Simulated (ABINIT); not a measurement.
**AlN (P6_3/mmc): G0W0 in ABINIT against the screening cutoff in the self-energy**

How does the gap of AlN (P6_3/mmc) converge in the screening cutoff in the self-energy?

Program: ABINIT 10.8.3. Level of theory: LDA and many-body steps on it, plane waves. Results are calculated unless marked as measured.

This is a report of a sequence of runs, with most program output left out.

## Step 1: Set-up

The structure is hexagonal, space group P6_3/mmc (No. 194). The conventional cell has a = 3.312 Å, b = 3.312 Å, c = 4.188 Å, α = 90.00°, β = 90.00°, γ = 120.00°. Nearest to Al lie 5 N at 1.91 to 2.09 Å. Nearest to N lie 5 Al at 1.91 to 2.09 Å. Farther neighbours and most contacts between anions are not listed.

The cell and positions are those that the Materials Project relaxed with its own functionals (PBE, PBE+U or r2SCAN), kept fixed. This is not the form that AlN usually takes at ambient conditions.

## Step 2: Screening, 3×3×2 mesh, 72 bands, screening to 176.9 eV

This step: ABINIT 10.8.3; RPA screening on LDA, plane waves, norm-conserving pseudopotentials.

The RPA dielectric matrix is built and inverted for each q.

Input file run.abi:

```
acell 3*1.0 Angstrom
rprim 
  3.312115741816 -0.000000000004 0.000000000000
  -1.656057870905 2.868376372688 0.000000000000
  0.000000000000 0.000000000000 4.187563000000
ntypat 2
znucl 13 7
natom 4
typat 1 1 2 2
xred 
  0.333333333333 0.666666666667 0.750000000000
  0.666666666667 0.333333333333 0.250000000000
  0.333333333333 0.666666666667 0.250000000000
  0.666666666667 0.333333333333 0.750000000000
pp_dirpath "pseudos"
pseudos "Al.upf, N.upf"
ecut 36
ngkpt 3 3 2
nshiftk 1
shiftk 0 0 0
kptopt 1
chksymbreak 0
istwfk *1
occopt 1
irdwfk 1
optdriver 3
nband 72
ecuteps 6.5
inclvkb 2
awtr 1
symchi 1
indata_prefix "in"
outdata_prefix "out"
tmpdata_prefix "tmp"
```

Started as:

```
OMP_NUM_THREADS=1 mpirun -n 4 abinit run.abi > log
```

Wall time 4.4 s (4 MPI ranks of Arm Neoverse V2, shared host); peak memory 0.5 GiB.

This step gave:

```
ε∞ with local fields, on this mesh, along the program's q direction : 4.813
the same without local fields                                       : 5.291
plasma frequency                                                    : 23.55 eV
plane waves in the screening matrix                                 : 225
```

Local fields lower ε∞ by 9 %. On a Γ-centred mesh this coarse the value itself is usually too large, while a short band sum pulls it down.

## Step 3: 0.7 Ha

This step: G0W0 on LDA, plane waves, norm-conserving pseudopotentials.

Edit run.abi of step 2 so:

```diff
@@ -25,8 +25,15 @@
 irdwfk 1
-optdriver 3
+optdriver 4
 nband 72
-ecuteps 6.5
-inclvkb 2
-awtr 1
-symchi 1
+gwcalctyp 0
+ecutsigx 36
+symsigma 1
+nkptgw 1
+kptgw 
+  0.0000000000 0.0000000000 0.0000000000
+bdgw 
+  6 10
+ecuteps 0.7
+irdscr 1
+ppmodel 1
 indata_prefix "in"
```

Elapsed: 2 s, on 4 MPI ranks; peak memory 0.11 GiB.

Numbers from this step:

```
G0W0 gap on the points computed              : 4.855 eV
starting gap on the mesh                     : 3.298 eV
k of the valence top                         : 0, 0, 0
k of the conduction bottom                   : 0, 0, 0
Z at the valence top                         : 0.846
Z at the conduction bottom                   : 0.85
least direct G0W0 gap on the computed points : 4.855 eV
```

## Step 4: 1.3 Ha

Edit run.abi of step 3 so:

```diff
@@ -35,3 +35,3 @@
   6 10
-ecuteps 0.7
+ecuteps 1.3
 irdscr 1
```

Run time: 2 s. Hardware: 4 MPI ranks; peak memory 0.11 GiB.

This step gave:

* G0W0 gap on the points computed: 4.328 eV
* starting gap on the mesh: 3.298 eV
* k of the valence top: 0, 0, 0
* k of the conduction bottom: 0, 0, 0
* Z at the valence top: 0.821
* Z at the conduction bottom: 0.834
* least direct G0W0 gap on the computed points: 4.328 eV

## Step 5: 2.3 Ha

The self-energy is evaluated for the states that the input lists, and the levels follow from it, in one-shot runs by the linearised quasiparticle equation.

Edit run.abi of step 4 so:

```diff
@@ -35,3 +35,3 @@
   6 10
-ecuteps 1.3
+ecuteps 2.3
 irdscr 1
```

Wall time 2 s (4 MPI ranks); peak memory 0.11 GiB.

Numbers from this step:

```
G0W0 gap on the points computed              : 4.324 eV
starting gap on the mesh                     : 3.298 eV
k of the valence top                         : 0, 0, 0
k of the conduction bottom                   : 0, 0, 0
least direct G0W0 gap on the computed points : 4.324 eV
```

The gap on the mesh goes from 3.30 eV to 4.32 eV, a correction of +1.03 eV.

## Step 6: 3.2 Ha

Edit run.abi of step 5 so:

```diff
@@ -35,3 +35,3 @@
   6 10
-ecuteps 2.3
+ecuteps 3.2
 irdscr 1
```

Wall time 2.1 s (4 MPI ranks); peak memory 0.11 GiB.

This step gave:

```yaml
g0w0_gap_on_the_points_computed: 4.406 eV
starting_gap_on_the_mesh: 3.298 eV
k_of_the_valence_top: 0, 0, 0
k_of_the_conduction_bottom: 0, 0, 0
least_direct_g0w0_gap_on_the_computed_points: 4.406 eV
```

Against the run before, the gap moves by +0.082 eV.

## Step 7: 4.9 Ha

Edit run.abi of step 6 so:

```diff
@@ -35,3 +35,3 @@
   6 10
-ecuteps 3.2
+ecuteps 4.9
 irdscr 1
```

Wall time 2.3 s (4 MPI ranks); peak memory 0.11 GiB.

This step gave:

```yaml
g0w0_gap_on_the_points_computed: 4.504 eV
starting_gap_on_the_mesh: 3.298 eV
k_of_the_valence_top: 0, 0, 0
k_of_the_conduction_bottom: 0, 0, 0
least_direct_g0w0_gap_on_the_computed_points: 4.504 eV
```

Against the run before, the gap moves by +0.098 eV.

## Step 8: 6.5 Ha

Edit run.abi of step 7 so:

```diff
@@ -35,3 +35,3 @@
   6 10
-ecuteps 4.9
+ecuteps 6.5
 irdscr 1
```

The job ended after 3 s (4 MPI ranks; peak memory 0.13 GiB; 12 s of CPU time).

This step gave:

```yaml
g0w0_gap_on_the_points_computed: 4.519 eV
starting_gap_on_the_mesh: 3.298 eV
k_of_the_valence_top: 0, 0, 0
k_of_the_conduction_bottom: 0, 0, 0
least_direct_g0w0_gap_on_the_computed_points: 4.519 eV
```

Against the run before, the gap moves by +0.015 eV.

## Step 9: The runs together

Times are wall times on 4 MPI ranks of Arm Neoverse V2, shared host, good to a factor of about two. A run's time includes the screening step that it read.

| run | mesh | bands | screening cutoff (eV) | DFT gap (eV) | gap on the mesh (eV) | direct (eV) | ε∞ used | time |
| --- | --- | --- | --- | --- | --- | --- | --- | --- |
| 0.7 Ha | 3×3×2 | 72 | 19 | 3.298 | 4.855 | 4.855 | 4.81 | 6.4 s |
| 1.3 Ha | 3×3×2 | 72 | 35.4 | 3.298 | 4.328 | 4.328 | 4.81 | 6.4 s |
| 2.3 Ha | 3×3×2 | 72 | 62.6 | 3.298 | 4.324 | 4.324 | 4.81 | 6.4 s |
| 3.2 Ha | 3×3×2 | 72 | 87.1 | 3.298 | 4.406 | 4.406 | 4.81 | 6.5 s |
| 4.9 Ha | 3×3×2 | 72 | 133.3 | 3.298 | 4.504 | 4.504 | 4.81 | 6.7 s |
| 6.5 Ha | 3×3×2 | 72 | 176.9 | 3.298 | 4.519 | 4.519 | 4.81 | 7.4 s |

## Step 10: Summary of results

- 0.7 Ha: 4.855 eV
- 1.3 Ha: 4.328 eV
- 2.3 Ha: 4.324 eV
- 3.2 Ha: 4.406 eV
- 4.9 Ha: 4.504 eV
- 6.5 Ha: 4.519 eV
- known limits: not at the basis limit; coarse k mesh

The setting moved: screening cutoff in the self-energy. From 0.7 Ha to 6.5 Ha the gap moves by −0.34 eV, not steadily: it passes through 4.32 eV. The last step still moves it by +0.015 eV. Bands and screening cutoff are coupled, so a series along one setting does not show full convergence. Bands and cutoff are finite, so the gap is not at the basis limit. The miss can reach some tenths of an eV and take either sign; the mesh is an error of its own. In the G0W0 runs levels were corrected at 1 k point alone, so a gap called «on the mesh» is the least over those, and an edge elsewhere would be missed. The 3×3×2 mesh is coarse for this cell, which bears on the long-range parts of exchange and screening.

[Paths, hosts, dates, memory and timing lines, banners, echoed tables and standing remarks are left out of the program output.]

[Logs are printed without paths, hosts, clocks, repeated set-up lines and the standing remarks that a program may print on its own settings, such as how far it seeks lower states.]

[Runs of the session that timed out or met a known fault of the program may be left out.]

[Hosts, paths, dates, database ids (printed as entryN), source tags and the programs' standing remarks are cut or masked in the printed files.]

[G0W0 gaps are taken among the corrected bands and points alone; a level outside them can change the order at an edge.]

[Where the unnamed code stands beside ABINIT at settings called matched, ABINIT's density can come from a denser mesh and the files from another edition; pairs whose starting gaps differed by over 0.03 eV were left out, so agreement reads better than it is.]
